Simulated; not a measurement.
# H_Cl in AgCl (Fm-3m), charge 0

Wanted: the geometry of H_Cl at charge 0 in AgCl (Fm-3m), and the states that it brings. We take a cell of 54 host atoms with 1 Cl taken out and 1 H put in.

Program: an electronic-structure code. Level of theory: plane-wave PAW DFT, r2SCAN; relaxation and single points of a defect supercell. Results are calculated unless marked as measured.

### Step 1. The structure

The cell holds 54 atoms: 27 Ag, 26 Cl and 1 H. Cell: a = 11.763 Å, b = 11.763 Å, c = 11.763 Å, α = 60.0°, β = 60.0°, γ = 60.0°. It derives from AgCl (space group Fm-3m). Nearest the centre at fractional (0.500, 0.500, 0.500): H28 at 0.00 Å, Ag51 at 2.77 Å, Ag47 at 2.77 Å, Ag35 at 2.77 Å, Ag45 at 2.77 Å, Ag29 at 2.77 Å, Ag33 at 2.77 Å, Cl10 at 3.92 Å.

Structure file:

```xyz
54
Lattice="0.0000 8.3180 8.3180 8.3180 0.0000 8.3180 8.3180 8.3180 0.0000" Properties=species:S:1:pos:R:3 pbc="T T T"
Ag    0.0000    0.0000    0.0000
Cl    2.7727    2.7727    2.7727
Ag    2.7727    2.7727    0.0000
Cl    5.5453    5.5453    2.7727
Ag    5.5453    5.5453    0.0000
Cl    8.3180    8.3180    2.7727
Ag    2.7727    0.0000    2.7727
Cl    5.5453    2.7727    5.5453
Ag    5.5453    2.7727    2.7727
Cl    8.3180    5.5453    5.5453
Ag    8.3180    5.5453    2.7727
Cl   11.0907    8.3180    5.5453
Ag    5.5453    0.0000    5.5453
Cl    8.3180    2.7727    8.3180
Ag    8.3180    2.7727    5.5453
Cl   11.0907    5.5453    8.3180
Ag   11.0907    5.5453    5.5453
Cl   13.8633    8.3180    8.3180
Ag    0.0000    2.7727    2.7727
Cl    2.7727    5.5453    5.5453
Ag    2.7727    5.5453    2.7727
Cl    5.5453    8.3180    5.5453
Ag    5.5453    8.3180    2.7727
Cl    8.3180   11.0907    5.5453
Ag    2.7727    2.7727    5.5453
Cl    5.5453    5.5453    8.3180
Ag    5.5453    5.5453    5.5453
H     8.3180    8.3180    8.3180
Ag    8.3180    8.3180    5.5453
Cl   11.0907   11.0907    8.3180
Ag    5.5453    2.7727    8.3180
Cl    8.3180    5.5453   11.0907
Ag    8.3180    5.5453    8.3180
Cl   11.0907    8.3180   11.0907
Ag   11.0907    8.3180    8.3180
Cl   13.8633   11.0907   11.0907
Ag    0.0000    5.5453    5.5453
Cl    2.7727    8.3180    8.3180
Ag    2.7727    8.3180    5.5453
Cl    5.5453   11.0907    8.3180
Ag    5.5453   11.0907    5.5453
Cl    8.3180   13.8633    8.3180
Ag    2.7727    5.5453    8.3180
Cl    5.5453    8.3180   11.0907
Ag    5.5453    8.3180    8.3180
Cl    8.3180   11.0907   11.0907
Ag    8.3180   11.0907    8.3180
Cl   11.0907   13.8633   11.0907
Ag    5.5453    5.5453   11.0907
Cl    8.3180    8.3180   13.8633
Ag    8.3180    8.3180   11.0907
Cl   11.0907   11.0907   13.8633
Ag   11.0907   11.0907   11.0907
Cl   13.8633   13.8633   13.8633
```

Known beforehand: the electronic dielectric constant, 5.33, and the static one, 16.41, computed on the host (DFPT, PBEsol, on the r2SCAN cell), and a cell off the functional's own equilibrium shifts the ionic part.

The cell's shortest repeat is 11.8 Å.

### Step 2. Relaxing the atoms, r2SCAN

Each atom starts 0.05 Å or so off its site in a random direction: a symmetric start keeps its symmetry, and would miss off-centre moves and Jahn–Teller distortions. Forces are taken at one point at (¼, ¼, ¼).

q0.relax/input.yaml

```yaml
crystal:
  lattice:
    - [0.0, 2.772663, 2.772663]
    - [2.772663, 0.0, 2.772663]
    - [2.772663, 2.772663, 0.0]
  atoms:
    - { symbol: Ag, position: [0.0, 0.0, 0.0] }
    - { symbol: Cl, position: [0.5, 0.5, 0.5] }
  supercell: [3, 3, 3]
  defects: [{ substitution: { at: 27, symbol: H } }]
basis:
  ecutwfc: 500
  xc_grid: 2
hamiltonian:
  xc: r2scan
  pseudopotentials: { kind: paw, paw: { folder: soft_1 } }
kpoints:
  mp_grid: { grid: [1, 1, 1], shift: [0.25, 0.25, 0.25] }
scf:
  occupations: { method: fixed }
  max_iter: 60
output:
  forces: true
  charged_corrections: { epsilon: 5.33, static_epsilon: 16.41 }
relax:
  f_tol: 0.02
  max_steps: 80
  random_displacement: { amplitude: 0.05, seed: 8269 }
checkpoint:
  write: "../q0.relax.run"
  compress: false
  write_wavefunctions: true
  write_every: 100000
```

On the command line:

```bash
> dft run input.yaml --threads 4 --pin off --max-ram 15073MiB --backend cpu --events-out ev --progress --plain --runs-dir out
```

Numbers of over 12 decimals in the logs are rounded to 6 here.

The program printed:

```text
[... repeated set-up lines and file paths are left out, and long positions are rounded to six places ...]
Engine: dft, x86_64-unknown-linux-gnu
Pseudopotentials: kind: paw
Pseudopotential: Ag, paw, valence charge 19, recommended cutoff 500 eV (meta_gga), soft_1/Ag.paw
Pseudopotential: Cl, paw, valence charge 7, recommended cutoff 500 eV (meta_gga), soft_1/Cl.paw
Pseudopotential: H, paw, valence charge 1, recommended cutoff 500 eV (meta_gga), soft_1/H.paw
Functional definition: r2SCAN
  parameter k0 = 0.174
  parameter k1 = 0.065
  parameter a1 = 4.9479
  exchange = r2scan_x(k0 = k0, k1 = k1, a1 = a1)
  correlation = r2scan_c
Crystal: 54 atoms, lattice volume = 1151.026 Å³
Basis set: ecut = 500 eV, 29123 PW (Γ), exchange–correlation on 180×180×180 points (8 copies of the dense FFT grid, shifted against one another)
Bands: 418, of which v1, the nominal top of the filled ones, is band 348 counted from 1 (347 counted from 0)
Symmetry: 1 space group operations
k-points: 1
Non-local potential: Ag, projectors of the file, l = 0: 3, l = 1: 2, l = 2: 2, l = 3: 1
Non-local potential: Cl, projectors of the file, l = 0: 2, l = 1: 2, l = 2: 1
Non-local potential: H, projectors of the file, l = 0: 2, l = 1: 1
PAW form: soft (Blöchl's): semilocal exchange-correlation on the pseudo side does not see the compensation charge
PAW frozen core: Ag, regenerated for the run's functional (the file was generated under x = pbe(κ = 0.804, μ = 0.219515), c = pbe(β = 0.066725))
PAW frozen core: Cl, regenerated for the run's functional (the file was generated under x = pbe(κ = 0.804, μ = 0.219515), c = pbe(β = 0.066725))
PAW one-centre angular grid: Ag, 590 points (default); XC on 160 Gauss nodes
PAW one-centre angular grid: Cl, 302 points (default); XC on 160 Gauss nodes
PAW one-centre angular grid: H, 302 points (default); XC on 160 Gauss nodes
Initial density: superposition of atomic densities (chi_scale 0.1, normalization cell), built separately for each of the 2 bonded fragments (scf.initial_density.interfragment_charge_transfer: auto; true builds it for the cell as a whole; [...]
Initial wavefunctions: pseudopotential atomic-orbital guess
Functional: x = r2scan, c = r2scan; τ floored in thin density (d = 2e-4 eV/Å³)
SCF iter   1: F=—  HF=-233543.855679 eV  |F-HF|=—  |Δ(HF+E_count)|=         —  Δρ=6.18e-2  dr2=5.72e1  dr2_τ=6.84e-1  ethr=3.10e-3  ⟨swp⟩=5.0  Hψ=1145  notcnv=0  defer=66
preconditioner: auto → Resta (q_TF=auto, 2.509 Å⁻¹)  ε∞=5.7  [insulator: Δε(μ)=2.101 eV  Ē_g=11.089 eV  n_scr=330 (ndim 8)  ℏωp=24.0 eV  f_vac=0.013  ε∞_Penn≈5.7]
SCF iter   2: F=—  HF=-233526.938436 eV  |F-HF|=—  |Δ(HF+E_count)|=    1.69e1  Δρ=1.78e-2  dr2=5.45e0  dr2_τ=6.08e-1  ethr=3.10e-3  ⟨swp⟩=3.0  Hψ=962  notcnv=0  defer=63
SCF iter   3: F=—  HF=-233525.943453 eV  |F-HF|=—  |Δ(HF+E_count)|=   9.95e-1  Δρ=7.36e-3  dr2=5.99e-1  dr2_τ=1.64e-2  ethr=7.82e-4  ⟨swp⟩=3.0  Hψ=597  notcnv=0  defer=68
SCF iter   4: F=—  HF=-233525.960287 eV  |F-HF|=—  |Δ(HF+E_count)|=   1.68e-2  Δρ=1.75e-3  dr2=3.69e-2  dr2_τ=2.21e-3  ethr=8.60e-5  ⟨swp⟩=4.0  Hψ=574  notcnv=0  defer=68
SCF iter   5: F=—  HF=-233525.964811 eV  |F-HF|=—  |Δ(HF+E_count)|=   4.52e-3  Δρ=4.19e-4  dr2=2.90e-3  dr2_τ=1.70e-4  ethr=5.29e-6  ⟨swp⟩=2.0  Hψ=602  notcnv=0  defer=68
SCF iter   6: F=—  HF=-233525.968155 eV  |F-HF|=—  |Δ(HF+E_count)|=   3.34e-3  Δρ=1.12e-4  dr2=1.35e-4  dr2_τ=9.78e-6  ethr=4.16e-7  ⟨swp⟩=2.0  Hψ=571  notcnv=0  defer=68
SCF iter   7: F=—  HF=-233525.968223 eV  |F-HF|=—  |Δ(HF+E_count)|=   6.74e-5  Δρ=5.30e-5  dr2=2.72e-5  dr2_τ=1.98e-6  ethr=1.94e-8  ⟨swp⟩=3.0  Hψ=695  notcnv=0  defer=68
SCF iter   8: F=-233525.968218 eV  HF=-233525.968218 eV  |F-HF|=3.42e-7  |Δ(HF+E_count)|=   4.53e-6  Δρ=1.61e-5  dr2=2.95e-6  dr2_τ=1.64e-7  ethr=1.44e-9  ⟨swp⟩=4.0  Hψ=1332  notcnv=0
SCF 1 converged in 8 iterations: F = -233525.968218 eV  dr2 = 2.95e-6
  greatest PAW one-centre occupation: 1.002 electrons in one spin orbital (limit 2), on the Ag atom at site 46 (counted from 0), in its partial waves of l = 0
relax step   1: F+E_penalty+E_count = -233525.96821791 eV  Δ(F+E_penalty+E_count) = +0.000e0 eV  max|allowed force component| = 5.661e-1 eV/Å  Δτ_max = 0.0000 Å  (8 SCF iters, dr2 threshold 1.00e-5 eV, accepted)
[... the SCF cycles and remarks between the steps are left out from here to the last step ...]
relax step   2: F+E_penalty+E_count = -233526.56116288 eV  Δ(F+E_penalty+E_count) = -5.929e-1 eV  max|allowed force component| = 5.610e-1 eV/Å  Δτ_max = 0.1945 Å  (6 SCF iters, dr2 threshold 2.00e-5 eV, accepted)
relax step   3: F+E_penalty+E_count = -233527.05695335 eV  Δ(F+E_penalty+E_count) = -4.958e-1 eV  max|allowed force component| = 6.261e-1 eV/Å  Δτ_max = 0.1952 Å  (6 SCF iters, dr2 threshold 1.97e-5 eV, accepted)
relax step   4: F+E_penalty+E_count = -233527.50115125 eV  Δ(F+E_penalty+E_count) = -4.442e-1 eV  max|allowed force component| = 5.087e-1 eV/Å  Δτ_max = 0.1951 Å  (5 SCF iters, dr2 threshold 1.00e-4 eV, accepted)
relax step   5: F+E_penalty+E_count = -233527.72342546 eV  Δ(F+E_penalty+E_count) = -2.223e-1 eV  max|allowed force component| = 3.916e-1 eV/Å  Δτ_max = 0.1939 Å  (6 SCF iters, dr2 threshold 1.00e-4 eV, accepted)
relax step   6: F+E_penalty+E_count = -233527.78747441 eV  Δ(F+E_penalty+E_count) = -6.405e-2 eV  max|allowed force component| = 3.674e-2 eV/Å  Δτ_max = 0.1339 Å  (5 SCF iters, dr2 threshold 9.09e-5 eV, accepted)
relax step   7: F+E_penalty+E_count = -233527.78749754 eV  Δ(F+E_penalty+E_count) = -2.313e-5 eV  max|allowed force component| = 3.351e-2 eV/Å  Δτ_max = 0.0000 Å  (4 SCF iters, accepted)
relax step   8: F+E_penalty+E_count = -233527.79284695 eV  Δ(F+E_penalty+E_count) = -5.349e-3 eV  max|allowed force component| = 3.785e-2 eV/Å  Δτ_max = 0.0690 Å  (7 SCF iters, accepted)
relax step   9: F+E_penalty+E_count = -233527.79708587 eV  Δ(F+E_penalty+E_count) = -4.239e-3 eV  max|allowed force component| = 9.946e-2 eV/Å  Δτ_max = 0.1901 Å  (7 SCF iters, dr2 threshold 1.19e-6 eV, accepted)
relax step  10: F+E_penalty+E_count = -233527.80134539 eV  Δ(F+E_penalty+E_count) = -4.260e-3 eV  max|allowed force component| = 6.655e-2 eV/Å  Δτ_max = 0.0498 Å  (5 SCF iters, dr2 threshold 9.89e-6 eV, accepted)
relax step  11: F+E_penalty+E_count = -233527.81779530 eV  Δ(F+E_penalty+E_count) = -1.645e-2 eV  max|allowed force component| = 3.926e-2 eV/Å  Δτ_max = 0.0875 Å  (7 SCF iters, dr2 threshold 1.98e-6 eV, accepted)
relax step  12: F+E_penalty+E_count = -233527.82131698 eV  Δ(F+E_penalty+E_count) = -3.522e-3 eV  max|allowed force component| = 3.989e-2 eV/Å  Δτ_max = 0.0726 Å  (6 SCF iters, dr2 threshold 5.36e-7 eV, accepted)
relax step  13: F+E_penalty+E_count = -233527.82519264 eV  Δ(F+E_penalty+E_count) = -3.876e-3 eV  max|allowed force component| = 6.512e-2 eV/Å  Δτ_max = 0.1950 Å  (7 SCF iters, dr2 threshold 5.54e-7 eV, accepted)
relax step  14: F+E_penalty+E_count = -233527.83619764 eV  Δ(F+E_penalty+E_count) = -1.101e-2 eV  max|allowed force component| = 3.528e-2 eV/Å  Δτ_max = 0.2000 Å  (6 SCF iters, dr2 threshold 4.24e-6 eV, accepted)
relax step  15: F+E_penalty+E_count = -233527.85240594 eV  Δ(F+E_penalty+E_count) = -1.621e-2 eV  max|allowed force component| = 2.596e-2 eV/Å  Δτ_max = 0.1592 Å  (8 SCF iters, accepted)
relax step  16: F+E_penalty+E_count = -233527.85183983 eV  Δ(F+E_penalty+E_count) = +5.661e-4 eV  max|allowed force component| = 1.745e-1 eV/Å  Δτ_max = 0.1950 Å  (8 SCF iters, rejected (line search))
relax step  17: F+E_penalty+E_count = -233527.86060944 eV  Δ(F+E_penalty+E_count) = -8.204e-3 eV  max|allowed force component| = 1.043e-2 eV/Å  Δτ_max = 0.0943 Å  (7 SCF iters, accepted)
relax step  18: F+E_penalty+E_count = -233527.86116555 eV  Δ(F+E_penalty+E_count) = -5.561e-4 eV  max|allowed force component| = 5.665e-2 eV/Å  Δτ_max = 0.0975 Å  (8 SCF iters, accepted)
relax step  19: F+E_penalty+E_count = -233527.86335507 eV  Δ(F+E_penalty+E_count) = -2.190e-3 eV  max|allowed force component| = 2.675e-2 eV/Å  Δτ_max = 0.0318 Å  (6 SCF iters, dr2 threshold 5.18e-7 eV, accepted)
SCF iter   1: F=—  HF=-233527.642023 eV  |F-HF|=—  |Δ(HF+E_count)|=         —  Δρ=1.46e-3  dr2=2.40e-2  dr2_τ=4.18e-1  ethr=3.31e-5  ⟨swp⟩=5.0  Hψ=1024  notcnv=0  defer=68
SCF iter   2: F=—  HF=-233527.862217 eV  |F-HF|=—  |Δ(HF+E_count)|=   2.20e-1  Δρ=5.34e-4  dr2=1.90e-3  dr2_τ=2.92e-4  ethr=3.45e-6  ⟨swp⟩=3.0  Hψ=816  notcnv=0  defer=68
SCF iter   3: F=—  HF=-233527.862263 eV  |F-HF|=—  |Δ(HF+E_count)|=   4.57e-5  Δρ=2.14e-4  dr2=2.62e-4  dr2_τ=4.52e-5  ethr=2.73e-7  ⟨swp⟩=2.0  Hψ=700  notcnv=0  defer=68
SCF iter   4: F=—  HF=-233527.862338 eV  |F-HF|=—  |Δ(HF+E_count)|=   7.50e-5  Δρ=6.38e-5  dr2=2.68e-5  dr2_τ=2.06e-6  ethr=3.76e-8  ⟨swp⟩=2.0  Hψ=699  notcnv=0  defer=66
SCF iter   5: F=—  HF=-233527.864685 eV  |F-HF|=—  |Δ(HF+E_count)|=   2.35e-3  Δρ=2.01e-5  dr2=4.60e-6  dr2_τ=3.93e-7  ethr=3.85e-9  ⟨swp⟩=2.0  Hψ=696  notcnv=0  defer=66
SCF iter   6: F=—  HF=-233527.864684 eV  |F-HF|=—  |Δ(HF+E_count)|=   2.29e-7  Δρ=7.77e-6  dr2=6.13e-7  dr2_τ=1.66e-8  ethr=6.62e-10  ⟨swp⟩=2.0  Hψ=695  notcnv=0  defer=66
SCF iter   7: F=-233527.864684 eV  HF=-233527.864684 eV  |F-HF|=7.48e-9  |Δ(HF+E_count)|=   1.03e-7  Δρ=1.61e-6  dr2=3.12e-8  dr2_τ=1.70e-9  ethr=1.44e-11  ⟨swp⟩=4.0  Hψ=1337  notcnv=0
SCF 20 converged in 7 iterations: F = -233527.864684 eV  dr2 = 3.12e-8
relax step  20: F+E_penalty+E_count = -233527.86468447 eV  Δ(F+E_penalty+E_count) = -1.329e-3 eV  max|allowed force component| = 8.377e-3 eV/Å  Δτ_max = 0.0270 Å  (7 SCF iters, accepted)
NSCF: frozen V_eff on 1 k-points
the band table was solved once a step of the walk had ended and its energy, with any forces and stress, was formed, with the checks that follow a solve (1682 applications of the Hamiltonian). They found nothing against the state; [...]
iter 1 solved again at ethr=4.55e-12 eV; its pass at ethr=3.10e-3 eV (dr2=3.17e-8 eV) is discarded
SCF iter   1: F=—  HF=-233527.864684 eV  |F-HF|=—  |Δ(HF+E_count)|=         —  Δρ=1.61e-6  dr2=3.12e-8  dr2_τ=1.70e-9  ethr=4.55e-12  ⟨swp⟩=2.0  Hψ=1162  notcnv=0
SCF iter   2: F=-233527.864684 eV  HF=-233527.864684 eV  |F-HF|=8.15e-10  |Δ(HF+E_count)|=  7.86e-10  Δρ=7.68e-7  dr2=1.09e-8  dr2_τ=3.50e-10  ethr=4.48e-12  ⟨swp⟩=3.0  Hψ=1115  notcnv=0
SCF 21 converged in 2 iterations: F = -233527.864684 eV  dr2 = 1.09e-8
NSCF: frozen V_eff on 1 k-points
the band table was solved once a step of the walk had ended and its energy, with any forces and stress, was formed, with the checks that follow a solve (1158 applications of the Hamiltonian). They found nothing against the state; [...]
SCF converged after 2 iterations
Free energy (F): -233527.864684 eV
Harris-Foulkes:  -233527.864684 eV  (|F-HF|=8.15e-10)
Internal energy: -233527.864684 eV  (E = F + TS)
E sigma→0 (E₀):  -233527.864684 eV
Fermi energy:    7.488008 eV
--- Per-component energies (eV) ---
  E_band       = -10535.178861
  E_kinetic    = 16666.559419
  E_local      = -85866.516174  (includes V_loc(G=0)·N_el)
  E_nonlocal   = 1772.724462
  E_hartree    = 39895.367410
  E_xc         = -6732.413392
  E_vxc        = -9257.220874  (∫ρ·V_xc dr)
  E_paw        = -124825.996519  (= ΣΔE_a)
  E_vpaw       = -14241.105395  (= ΣTr[D̂ρ^β])
  E_aug_tail   = 0.004672  (compensation charges beyond the density's cutoff)
  E_vtau       = 599.636777  (kinetic-family band-sum trace: ∫τ·v_τ [+ j·A + Jᵃ·Aᵃ] dr)
  E_ewald      = -74420.296730
  E_core_change = -17.297833  (= ΣΔE_core)
  E_smearing   = -0.000000  (= −TS)
  E_closure    = -0.000000  (closes the sum)
  Σ components = -233527.864684   (vs F -233527.864684, Δ=0.00e0)
--- Forces (eV/Å), atoms counted from 1 ---
  atom   1  Ag     0.00083489    -0.00283180     0.00004195
  atom   2  Cl    -0.00007599     0.00120713    -0.00004008
  [... 7 atoms left out ...]
  atom  10  Cl    -0.00073121     0.00147767    -0.00077070
  [... 1 atom left out ...]
  atom  12  Cl     0.00067373     0.00282702     0.00151708
  [... 3 atoms left out ...]
  atom  16  Cl    -0.00142466     0.00203190    -0.00007386
  [... 11 atoms left out ...]
  atom  28  H      0.00465806    -0.00262319    -0.00004732
  atom  29  Ag     0.00762696    -0.00301999    -0.00386332
  [... 3 atoms left out ...]
  atom  33  Ag     0.00068822    -0.00395700    -0.00167566
  [... 1 atom left out ...]
  atom  35  Ag     0.00391353    -0.00004105     0.00250991
  [... 9 atoms left out ...]
  atom  45  Ag    -0.00439577    -0.00380064     0.00153275
  [... 1 atom left out ...]
  atom  47  Ag     0.00354092     0.00720459    -0.00242588
  [... 3 atoms left out ...]
  atom  51  Ag     0.00491431    -0.00703711     0.00381678
  [... 3 atoms left out ...]
  max |Σ_I F_I| component: 2.01e-3 eV/Å
--- Band table (eV) ---
  k-point 0: bands = ["-85.8318", "-85.8308", "-85.2806", "-85.2800", [... 410 left out ...] "16.2565", "16.2921", "16.3120", "16.3767"]
--- Relaxed structure (20 steps of the walk, 19 accepted, 0 SCFs on fresh bases) ---
  F+E_penalty+E_count = -233527.86468447 eV   max|allowed force component| = 8.377e-3 eV/Å
  atoms:
    - { symbol: Ag, position: [-0.013393, 0.013832, -8.291243896611534e-5] }
    - { symbol: Cl, position: [0.169042, 0.167428, 0.165809] }
    [... 7 atoms left out ...]
    - { symbol: Cl, position: [0.181660, 0.488757, 0.509912] }
    [... 1 atom left out ...]
    - { symbol: Cl, position: [0.178365, 0.493081, 0.823013] }
    [... 3 atoms left out ...]
    - { symbol: Cl, position: [0.174106, 0.826235, 0.499745] }
    [... 11 atoms left out ...]
    - { symbol: H, position: [0.563949, 0.436340, 0.499439] }
    - { symbol: Ag, position: [0.388121, 0.419689, 0.597708] }
    [... 3 atoms left out ...]
    - { symbol: Ag, position: [0.343435, 0.655874, 0.340968] }
    [... 1 atom left out ...]
    - { symbol: Ag, position: [0.344384, 0.656798, 0.658488] }
    [... 9 atoms left out ...]
    - { symbol: Ag, position: [0.643957, 0.355288, 0.357851] }
    [... 1 atom left out ...]
    - { symbol: Ag, position: [0.644830, 0.356724, 0.641266] }
    [... 3 atoms left out ...]
    - { symbol: Ag, position: [0.580622, 0.612143, 0.401504] }
    [... 3 atoms left out ...]
```

Run time: 5.4 min. Hardware: 4 threads of Intel Xeon 6975P-C (Granite Rapids), shared host; peak memory 4 GiB.

Relaxation path:

| step | energy less that of the first step (eV) | largest force component (eV/Å) |
| --- | --- | --- |
| 1 | 0.0000 | 0.5661 |
| 2 | -0.5929 | 0.5610 |
| 3 | -1.0887 | 0.6261 |
| 4 | -1.5329 | 0.5087 |
| 5 | -1.7552 | 0.3916 |
| 6 | -1.8193 | 0.0367 |
| 7 | -1.8193 | 0.0335 |
| 8 | -1.8246 | 0.0378 |
| 9 | -1.8289 | 0.0995 |
| 10 | -1.8331 | 0.0666 |
| 11 | -1.8496 | 0.0393 |
| 12 | -1.8531 | 0.0399 |
| 13 | -1.8570 | 0.0651 |
| 14 | -1.8680 | 0.0353 |
| 15 | -1.8842 | 0.0260 |
| 16 | -1.8836 | 0.1744 |
| 17 | -1.8924 | 0.0104 |
| 18 | -1.8929 | 0.0567 |
| 19 | -1.8951 | 0.0268 |
| 20 | -1.8965 | 0.0084 |

Relaxation step 16 was tried and not accepted.

The atoms that moved most (Å, from the sites as typed, ahead of the random displacement, the mean shift of all atoms taken out):

| atom | dx | dy | dz | length |
| --- | --- | --- | --- | --- |
| Ag51 | 0.112 | -0.145 | -1.172 | 1.186 |
| Ag29 | 0.143 | -0.114 | 1.171 | 1.185 |
| H28 | -0.536 | 0.531 | 0.000 | 0.755 |
| Ag47 | -0.019 | -0.389 | 0.010 | 0.390 |
| Ag45 | 0.385 | 0.019 | -0.009 | 0.385 |
| Cl38 | 0.365 | -0.020 | 0.021 | 0.366 |
| Cl42 | 0.020 | -0.363 | -0.022 | 0.364 |
| Cl50 | 0.060 | -0.100 | 0.253 | 0.278 |

The largest force component ends at 0.0084 eV/Å, within the tolerance of 0.02 eV/Å. The energy fell by 1.90 eV, counted from the randomly displaced start.

Neighbours of H28 at the end:

| atom | distance (Å) |
| --- | --- |
| Ag51 | 1.855 |
| Ag29 | 1.855 |
| Ag45 | 1.921 |
| Ag47 | 1.923 |
| Ag33 | 3.193 |
| Ag35 | 3.197 |
| Cl40 | 3.314 |
| Cl44 | 3.598 |
| Cl24 | 3.600 |
| Cl22 | 3.627 |
| Cl46 | 3.631 |

(Continued in part 2 of 2.)

[Logs are printed without paths, hosts, clocks, repeated set-up lines and the standing remarks that a program may print on its own settings, such as how far it seeks lower states.]

[Hosts, paths, dates, database ids (printed as entryN), source tags and the programs' standing remarks are cut or masked in the printed files.]

[A defect's name tells the site on which it was built; relaxed atoms can leave that site.]

[For some hosts the program warned that the k-mesh of the response run may be too coarse for force constants and the static dielectric constant; such warnings are not shown here.]
